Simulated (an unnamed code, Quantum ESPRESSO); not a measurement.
# RbCdF3 (Pm-3m): modes at Γ and the response to a field, part 2 of 3

Aim: the zone-centre modes of RbCdF3 (Pm-3m).

Quantum ESPRESSO 7.5; DFT LDA, scalar-relativistic, plane waves, GBRV ultrasoft pseudopotentials.

So far. Step 2 (A probe with smearing): A gap of 2.8 eV opens on this mesh, so the crystal is taken as an insulator; the start stands at -3.9 GPa. Step 4 (Ground state): The cell stands at 0.056 GPa, close enough for phonons. The relaxed cell has a = 4.336 Å (conventional setting).

### Step 5. Linear response at Γ

At q = 0 one unit cell holds all displacements; symmetry groups them into irreducible representations that are solved one by one. The response to a field gives ε∞ and the Born charges, which polar modes need.

The input, ph.in:

```
phonons
 &inputph
    prefix='x',
    outdir='./tmp',
    fildyn='g.dyn',
    tr2_ph=1.0d-18,
    epsil=.true.,
 /
0.000000000 0.000000000 0.000000000
```

Run with:

```bash
$ OMP_NUM_THREADS=1 mpirun -n 4 ph.x -nk 4 -in ph.in > ph.out
```

What it wrote:

```text
[banners, grids, parts of the stress and lines that vanish by symmetry left out]
[banner, memory and clock lines left out]
Program PHONON v.7.5

     ./tmp/x.save/

     IMPORTANT: XC functional enforced from input :
     Exchange-correlation= PZ
                           (   1   1   0   0   0   0   0)
     Any further DFT definition will be discarded
     Please, verify this is what you really want

     G-vector sticks info

     negative rho (up, down):  8.550E-02 0.000E+00
     Reading collected, re-writing distributed wavefunctions in ./tmp/

     Number and degeneracy of irreps per q-point
       N         xq(1)         xq(2)         xq(3)   N irreps
       1   0.000000000   0.000000000   0.000000000       5
        3   3   3   3   3

     Calculation of q =    0.0000000   0.0000000   0.0000000

     phonons

     bravais-lattice index     =            0
     lattice parameter (alat)  =       8.1946  a.u.
     unit-cell volume          =     550.2741 (a.u.)^3
     number of atoms/cell      =            5
     number of atomic types    =            3
     kinetic-energy cut-off    =      45.0000  Ry
     charge density cut-off    =     270.0000  Ry
     convergence threshold     =      1.0E-18
     beta                      =       0.7000
     number of iterations used =            4
     Exchange-correlation= PZ
                           (   1   1   0   0   0   0   0)

     celldm(1)=    8.19457  celldm(2)=    0.00000  celldm(3)=    0.00000
     celldm(4)=    0.00000  celldm(5)=    0.00000  celldm(6)=    0.00000

     crystal axes: (cart. coord. in units of alat)
               a(1) = (  1.0000  0.0000  0.0000 )
               a(2) = (  0.0000  1.0000  0.0000 )
               a(3) = (  0.0000  0.0000  1.0000 )

     reciprocal axes: (cart. coord. in units 2 pi/alat)
               b(1) = (  1.0000  0.0000  0.0000 )
               b(2) = (  0.0000  1.0000  0.0000 )
               b(3) = (  0.0000  0.0000  1.0000 )

     Atoms inside the unit cell:

     Cartesian axes

     site n.  atom      mass           positions (alat units)
        1  Rb     85.4678   tau(    1) = (    0.00000    0.00000    0.00000  )
        2  Cd    112.4140   tau(    2) = (    0.50000    0.50000    0.50000  )
        3  F      18.9984   tau(    3) = (    0.00000    0.50000    0.50000  )
        4  F      18.9984   tau(    4) = (    0.50000    0.00000    0.50000  )
        5  F      18.9984   tau(    5) = (    0.50000    0.50000    0.00000  )

     Computing dynamical matrix for
                    q = (   0.0000000   0.0000000   0.0000000 )

     49 Sym.Ops. (with q -> -q+G )

     G cutoff =  459.2580  (  41347 G-vectors)     FFT grid: ( 45, 45, 45)
     G cutoff =  306.1720  (  22575 G-vectors)  smooth grid: ( 36, 36, 36)
     number of k points=    10
                       cart. coord. in units 2pi/alat
        k(    1) = (   0.0000000   0.0000000   0.0000000), wk =   0.0312500
        k(    2) = (   0.0000000   0.0000000   0.2500000), wk =   0.1875000
        k(    3) = (   0.0000000   0.0000000  -0.5000000), wk =   0.0937500
        [... further k-points left out ...]

     PseudoPot. # 1 for Rb read from file:
     ./pseudo/Rb.upf
     Pseudo is Ultrasoft + core correction, Zval =  9.0

     PseudoPot. # 2 for Cd read from file:
     ./pseudo/Cd.upf
     Pseudo is Ultrasoft + core correction, Zval = 12.0

     PseudoPot. # 3 for F  read from file:
     ./pseudo/F.upf
     Pseudo is Ultrasoft, Zval =  7.0

     Mode symmetry, O_h (m-3m)  point group:

     Electric field:
     Dielectric constant
     Born effective charges as d Force / d E

     Atomic displacements:
     There are    5 irreducible representations

     Representation     1      3 modes -  To be done

     Representation     2      3 modes -  To be done

     Representation     3      3 modes -  To be done

     Representation     4      3 modes -  To be done

     Representation     5      3 modes -  To be done

     Alpha used in Ewald sum =   2.5000

     negative rho (up, down):  8.550E-02 0.000E+00

     Electric Fields Calculation

      thresh= 1.000E-02 alpha_mix =  0.700 |ddv_scf|^2 =  2.801E-08

      [... iterations left out ...]
      thresh= 2.897E-10 alpha_mix =  0.700 |ddv_scf|^2 =  2.625E-19

     End of electric fields calculation

          Dielectric constant in cartesian axis

          (       2.526126572       0.000000000       0.000000000 )
          (       0.000000000       2.526126572       0.000000000 )
          (       0.000000000       0.000000000       2.526126572 )

          Effective charges (d Force / dE) in cartesian axis without acoustic sum rule applied (asr)

           atom    1  Rb    Mean Z*:        1.24342
      Ex  (        1.24342        0.00000        0.00000 )
      Ey  (        0.00000        1.24342        0.00000 )
      Ez  (        0.00000        0.00000        1.24342 )
           atom    2  Cd    Mean Z*:        2.34356
      Ex  (        2.34356        0.00000        0.00000 )
      Ey  (        0.00000        2.34356        0.00000 )
      Ez  (        0.00000        0.00000        2.34356 )
           atom    3  F     Mean Z*:       -1.19395
      Ex  (       -1.73527        0.00000        0.00000 )
      Ey  (        0.00000       -0.92329        0.00000 )
      Ez  (        0.00000        0.00000       -0.92329 )
           atom    4  F     Mean Z*:       -1.19395
      Ex  (       -0.92329        0.00000        0.00000 )
      Ey  (        0.00000       -1.73527        0.00000 )
      Ez  (        0.00000        0.00000       -0.92329 )
           atom    5  F     Mean Z*:       -1.19395
      Ex  (       -0.92329        0.00000        0.00000 )
      Ey  (        0.00000       -0.92329        0.00000 )
      Ez  (        0.00000        0.00000       -1.73527 )

          Effective charges Sum: Mean:        0.00513
              0.00513        0.00000        0.00000
              0.00000        0.00513        0.00000
              0.00000        0.00000        0.00513

          Effective charges (d Force / dE) in cartesian axis with asr applied:
           atom    1  Rb    Mean Z*:        1.24239
      E*x (        1.24239        0.00000        0.00000 )
      E*y (        0.00000        1.24239        0.00000 )
      E*z (        0.00000        0.00000        1.24239 )
           atom    2  Cd    Mean Z*:        2.34253
      E*x (        2.34253        0.00000        0.00000 )
      E*y (        0.00000        2.34253        0.00000 )
      E*z (        0.00000        0.00000        2.34253 )
           atom    3  F     Mean Z*:       -1.19497
      E*x (       -1.73630        0.00000        0.00000 )
      E*y (        0.00000       -0.92431        0.00000 )
      E*z (        0.00000        0.00000       -0.92431 )
           atom    4  F     Mean Z*:       -1.19497
      E*x (       -0.92431        0.00000        0.00000 )
      E*y (        0.00000       -1.73630        0.00000 )
      E*z (        0.00000        0.00000       -0.92431 )
           atom    5  F     Mean Z*:       -1.19497
      E*x (       -0.92431        0.00000        0.00000 )
      E*y (        0.00000       -0.92431        0.00000 )
      E*z (        0.00000        0.00000       -1.73630 )

     Representation #   1 modes #   1   2   3

     Self-consistent Calculation

      thresh= 1.000E-02 alpha_mix =  0.700 |ddv_scf|^2 =  5.710E-07

      [... iterations left out ...]
      thresh= 5.285E-10 alpha_mix =  0.700 |ddv_scf|^2 =  1.805E-19

     End of self-consistent calculation

     Convergence has been achieved

     Representation #   2 modes #   4   5   6

     Self-consistent Calculation

      thresh= 1.000E-02 alpha_mix =  0.700 |ddv_scf|^2 =  1.169E-06

      [... iterations left out ...]
      thresh= 2.546E-10 alpha_mix =  0.700 |ddv_scf|^2 =  3.459E-19

     End of self-consistent calculation

     Convergence has been achieved

     Representation #   3 modes #   7   8   9

     Self-consistent Calculation

      thresh= 1.000E-02 alpha_mix =  0.700 |ddv_scf|^2 =  2.909E-07

      [... iterations left out ...]
      thresh= 2.645E-10 alpha_mix =  0.700 |ddv_scf|^2 =  1.800E-19

     End of self-consistent calculation

     Convergence has been achieved

     Representation #   4 modes #  10  11  12

     Self-consistent Calculation

      thresh= 1.000E-02 alpha_mix =  0.700 |ddv_scf|^2 =  6.836E-07

      [... iterations left out ...]
      thresh= 4.409E-10 alpha_mix =  0.700 |ddv_scf|^2 =  4.310E-19

     End of self-consistent calculation

     Convergence has been achieved

     Representation #   5 modes #  13  14  15

     Self-consistent Calculation

      thresh= 1.000E-02 alpha_mix =  0.700 |ddv_scf|^2 =  2.927E-07

      [... iterations left out ...]
      thresh= 3.140E-10 alpha_mix =  0.700 |ddv_scf|^2 =  3.005E-19

     End of self-consistent calculation

     Convergence has been achieved

     Number of q in the star =    1
     List of q in the star:
          1   0.000000000   0.000000000   0.000000000

          Dielectric constant in cartesian axis

          (       2.526126572       0.000000000       0.000000000 )
          (       0.000000000       2.526126572       0.000000000 )
          (       0.000000000       0.000000000       2.526126572 )

          Effective charges (d Force / dE) in cartesian axis without acoustic sum rule applied (asr)

           atom    1  Rb    Mean Z*:        1.24342
      Ex  (        1.24342        0.00000        0.00000 )
      Ey  (        0.00000        1.24342        0.00000 )
      Ez  (        0.00000        0.00000        1.24342 )
           atom    2  Cd    Mean Z*:        2.34356
      Ex  (        2.34356        0.00000        0.00000 )
      Ey  (        0.00000        2.34356        0.00000 )
      Ez  (        0.00000        0.00000        2.34356 )
           atom    3  F     Mean Z*:       -1.19395
      Ex  (       -1.73527        0.00000        0.00000 )
      Ey  (        0.00000       -0.92329        0.00000 )
      Ez  (        0.00000        0.00000       -0.92329 )
           atom    4  F     Mean Z*:       -1.19395
      Ex  (       -0.92329        0.00000        0.00000 )
      Ey  (        0.00000       -1.73527        0.00000 )
      Ez  (        0.00000        0.00000       -0.92329 )
           atom    5  F     Mean Z*:       -1.19395
      Ex  (       -0.92329        0.00000        0.00000 )
      Ey  (        0.00000       -0.92329        0.00000 )
      Ez  (        0.00000        0.00000       -1.73527 )

          Effective charges Sum: Mean:        0.00513
              0.00513        0.00000        0.00000
              0.00000        0.00513        0.00000
              0.00000        0.00000        0.00513

          Effective charges (d Force / dE) in cartesian axis with asr applied:
           atom    1  Rb    Mean Z*:        1.24239
      E*x (        1.24239        0.00000        0.00000 )
      E*y (        0.00000        1.24239        0.00000 )
      E*z (        0.00000        0.00000        1.24239 )
           atom    2  Cd    Mean Z*:        2.34253
      E*x (        2.34253        0.00000        0.00000 )
      E*y (        0.00000        2.34253        0.00000 )
      E*z (        0.00000        0.00000        2.34253 )
           atom    3  F     Mean Z*:       -1.19497
      E*x (       -1.73630        0.00000        0.00000 )
      E*y (        0.00000       -0.92431        0.00000 )
      E*z (        0.00000        0.00000       -0.92431 )
           atom    4  F     Mean Z*:       -1.19497
      E*x (       -0.92431        0.00000        0.00000 )
      E*y (        0.00000       -1.73630        0.00000 )
      E*z (        0.00000        0.00000       -0.92431 )
           atom    5  F     Mean Z*:       -1.19497
      E*x (       -0.92431        0.00000        0.00000 )
      E*y (        0.00000       -0.92431        0.00000 )
      E*z (        0.00000        0.00000       -1.73630 )

     Diagonalizing the dynamical matrix

     q = (    0.000000000   0.000000000   0.000000000 )

 **************************************************************************
     freq (    1) =      -0.264217 [THz] =      -8.813343 [cm-1]
     freq (    2) =      -0.264217 [THz] =      -8.813343 [cm-1]
     freq (    3) =      -0.264217 [THz] =      -8.813343 [cm-1]
     freq (    4) =       1.661161 [THz] =      55.410380 [cm-1]
     freq (    5) =       1.661161 [THz] =      55.410380 [cm-1]
     freq (    6) =       1.661161 [THz] =      55.410380 [cm-1]
     freq (    7) =       1.667296 [THz] =      55.615023 [cm-1]
     freq (    8) =       1.667296 [THz] =      55.615023 [cm-1]
     freq (    9) =       1.667296 [THz] =      55.615023 [cm-1]
     freq (   10) =       3.377443 [THz] =     112.659361 [cm-1]
     freq (   11) =       3.377443 [THz] =     112.659361 [cm-1]
     freq (   12) =       3.377443 [THz] =     112.659361 [cm-1]
     freq (   13) =      13.677576 [THz] =     456.234833 [cm-1]
     freq (   14) =      13.677576 [THz] =     456.234833 [cm-1]
     freq (   15) =      13.677576 [THz] =     456.234833 [cm-1]
 **************************************************************************

     Mode symmetry, O_h (m-3m)  point group:

     freq (   1-   3) =         -8.8  [cm-1]   --> T_1u G_15  G_4- I
     freq (   4-   6) =         55.4  [cm-1]   --> T_1u G_15  G_4- I
     freq (   7-   9) =         55.6  [cm-1]   --> T_2u G_25  G_5-
     freq (  10-  12) =        112.7  [cm-1]   --> T_1u G_15  G_4- I
     freq (  13-  15) =        456.2  [cm-1]   --> T_1u G_15  G_4- I
```

Numbers from this step:

```
miss of the charge sum rule                                       : 0.005130 e
largest acoustic frequency at the zone centre before the sum rule : -8.81 cm⁻¹
highest optical zone-centre mode (no LO-TO term)                  : 456.2 cm⁻¹
lowest optical zone-centre mode                                   : 55.41 cm⁻¹
mean high-frequency dielectric constant                           : 2.526
largest Born charge in size (third of the trace)                  : 2.344 e
```

Born charge (rows field, columns displacement), before the sum rule (e), principal values of the symmetric part by kind of site:

| atom | atoms with these values | low | middle | high | mean |
| --- | --- | --- | --- | --- | --- |
| Rb1 | 1 | 1.24 | 1.24 | 1.24 | 1.24 |
| Cd2 | 1 | 2.34 | 2.34 | 2.34 | 2.34 |
| F3 | 3 | -1.74 | -0.92 | -0.92 | -1.19 |

In full for Cd2:

```
2.34 0.00 0.00
0.00 2.34 0.00
0.00 0.00 2.34
```

High-frequency dielectric tensor:

```
2.53 0.00 0.00
0.00 2.53 0.00
0.00 0.00 2.53
```

The acoustic modes at Γ come out as far as 8.8 cm⁻¹ from zero, where they should vanish, a small numerical error; the Born charges miss their sum rule by 0.0051 e, which is good.

### Step 6. Modes with the sum rule

A rigid shift of the crystal must cost nothing, but grids and finite bases break this; the acoustic sum rule is imposed before the matrix is diagonalised again. With Born charges the intensities follow, and the static dielectric tensor.

The input, dynmat.in:

```
 &input
    fildyn='g.dyn',
    asr='simple',
    fileig='dynmat.eig',
    lperm=.true.,
 /
```

Run with:

```bash
$ dynmat.x -in dynmat.in > dynmat.out
```

What it wrote:

```text
[banner, memory and clock lines left out]
Program DYNMAT v.7.5

     Reading Dynamical Matrix from file g.dyn
     ...Force constants read
     ...epsilon and Z* read
     A direction for q was not specified:TO-LO splitting will be absent

     Polarizability (A^3 units)
     multiply by 0.662818 for Clausius-Mossotti correction
         9.902917    0.000000    0.000000
         0.000000    9.902917    0.000000
         0.000000    0.000000    9.902917

     IR activities are in (D/A)^2/amu units

# mode   [cm-1]    [THz]      IR
    1     -0.00   -0.0000    0.0000
    2      0.00    0.0000    0.0000
    3      0.00    0.0000    0.0000
    4     56.32    1.6883    1.6160
    5     56.32    1.6883    1.6160
    6     56.32    1.6883    1.6160
    7     57.63    1.7276    0.0000
    8     57.63    1.7276    0.0000
    9     57.63    1.7276    0.0000
   10    113.28    3.3961    1.6982
   11    113.28    3.3961    1.6982
   12    113.28    3.3961    1.6982
   13    456.44   13.6838    3.9647
   14    456.44   13.6838    3.9647
   15    456.44   13.6838    3.9647

Electronic dielectric permittivity tensor (relative, adimensional)
         2.526127    0.000000    0.000000
         0.000000    2.526127    0.000000
         0.000000    0.000000    2.526127

 ... with zone-center polar mode contributions
        19.812793    0.000000   -0.000000
         0.000000   19.812793    0.000000
        -0.000000    0.000000   19.812793

[end of the log left out, with the tail of the file of modes that dynmat.x writes under the same name]
```

This step gave:

* highest optical zone-centre mode (no LO-TO term): 456.4 cm⁻¹
* lowest optical zone-centre mode: 56.32 cm⁻¹
* mean static dielectric constant: 19.81

Unit eigenvectors of the mass-weighted matrix after the sum rule; no LO-TO term. Modes at Γ, with each element's share of the kinetic energy:

| mode | frequency (cm⁻¹) | Rb % | Cd % | F % |
| --- | --- | --- | --- | --- |
| 1 | 0.0 | 34 | 44 | 22 |
| 2 | 0.0 | 34 | 44 | 22 |
| 3 | 0.0 | 34 | 44 | 22 |
| 4 | 56.3 | 60 | 9 | 32 |
| 5 | 56.3 | 60 | 9 | 32 |
| 6 | 56.3 | 60 | 9 | 32 |
| 7 | 57.6 | 0 | 0 | 100 |
| 8 | 57.6 | 0 | 0 | 100 |
| 9 | 57.6 | 0 | 0 | 100 |
| 10 | 113.3 | 7 | 37 | 56 |
| 11 | 113.3 | 7 | 37 | 56 |
| 12 | 113.3 | 7 | 37 | 56 |
| 13 | 456.4 | 0 | 10 | 90 |
| 14 | 456.4 | 0 | 10 | 90 |
| 15 | 456.4 | 0 | 10 | 90 |

Displacements in mode 6 (56.3 cm⁻¹), the largest set to 1:
```
Rb1  0.00  0.00  0.95
Cd2  0.00  0.00 -0.31
F3   0.00  0.00 -1.00
F4   0.00  0.00 -1.00
F5   0.00  0.00 -0.41
```

Displacements in mode 10 (113.3 cm⁻¹), the largest set to 1:
```
Rb1  0.01  0.01 -0.24
Cd2 -0.01 -0.01  0.48
F3  -0.01  0.03 -1.00
F4   0.02 -0.01 -1.00
F5   0.02  0.03  0.24
```

Degenerate modes summed, no LO-TO term. Lines of the infrared spectrum (strongest = 100):

| position (cm⁻¹) | lines merged | IR intensity, relative |
| --- | --- | --- |
| 56 | 3 | 41 |
| 58 | 3 | 0.0 |
| 113 | 3 | 43 |
| 456 | 3 | 100 |

Static dielectric tensor (ions relaxed, fixed cell):

```
19.81  0.00  0.00
 0.00 19.81  0.00
 0.00  0.00 19.81
```

The rule also moves an optical mode by 2.0 cm⁻¹.

### Step 7. Sum rules set otherwise (asr crystal)

The rule can be imposed in more than one way; the choices should agree where the raw error is small.

The input, dynmat.in:

```
 &input
    fildyn='g.dyn',
    asr='crystal',
    fileig='dynmat.eig',
    lperm=.true.,
 /
```

Run with:

```bash
$ dynmat.x -in dynmat.in > dynmat.out
```

What it wrote:

```text
[banner, memory and clock lines left out]
Program DYNMAT v.7.5

     Reading Dynamical Matrix from file g.dyn
     ...Force constants read
     ...epsilon and Z* read
     Acoustic Sum Rule: || Z*(ASR) - Z*(orig)|| =    3.972531E-03
     Acoustic Sum Rule: ||dyn(ASR) - dyn(orig)||=    5.196071E-04
     A direction for q was not specified:TO-LO splitting will be absent

     Polarizability (A^3 units)
     multiply by 0.662818 for Clausius-Mossotti correction
         9.902917    0.000000    0.000000
         0.000000    9.902917    0.000000
         0.000000    0.000000    9.902917

     IR activities are in (D/A)^2/amu units

# mode   [cm-1]    [THz]      IR
    1     -0.00   -0.0000    0.0000
    2      0.00    0.0000    0.0000
    3      0.00    0.0000    0.0000
    4     55.61    1.6673    1.6310
    5     55.61    1.6673    1.6310
    6     55.61    1.6673    1.6310
    7     55.62    1.6673    0.0000
    8     55.62    1.6673    0.0000
    9     55.62    1.6673    0.0000
   10    112.82    3.3822    1.6813
   11    112.82    3.3822    1.6813
   12    112.82    3.3822    1.6813
   13    456.26   13.6782    3.9665
   14    456.26   13.6782    3.9665
   15    456.26   13.6782    3.9665

Electronic dielectric permittivity tensor (relative, adimensional)
         2.526127    0.000000    0.000000
         0.000000    2.526127    0.000000
         0.000000    0.000000    2.526127

 ... with zone-center polar mode contributions
        20.272401    0.000000    0.000000
         0.000000   20.272401   -0.000000
         0.000000   -0.000000   20.272401

[end of the log left out, with the tail of the file of modes that dynmat.x writes under the same name]
```

Numbers from this step:

```yaml
highest_optical_zone_centre_mode_no_lo_to_term: 456.3 cm⁻¹
lowest_optical_zone_centre_mode: 55.61 cm⁻¹
mean_static_dielectric_constant: 20.27
```

Zone-centre frequencies as printed; negative means imaginary. Modes:

| mode | frequency (cm⁻¹) |
| --- | --- |
| 1 | 0 |
| 2 | 0 |
| 3 | 0 |
| 4 | 55.61 |
| 5 | 55.61 |
| 6 | 55.61 |
| 7 | 55.62 |
| 8 | 55.62 |
| 9 | 55.62 |
| 10 | 112.8 |
| 11 | 112.8 |
| 12 | 112.8 |
| 13 | 456.3 |
| 14 | 456.3 |
| 15 | 456.3 |

Against the first rule no mode moves by more than 2.1 cm⁻¹.

[end of part 2 of 3]

[Host names and launcher messages were left out of these logs when they were recorded.]

[Logs are printed without paths, hosts, clocks, repeated set-up lines and the standing remarks that a program may print on its own settings, such as how far it seeks lower states.]

[Hosts, paths, dates, database ids (printed as entryN), source tags and the programs' standing remarks are cut or masked in the printed files.]
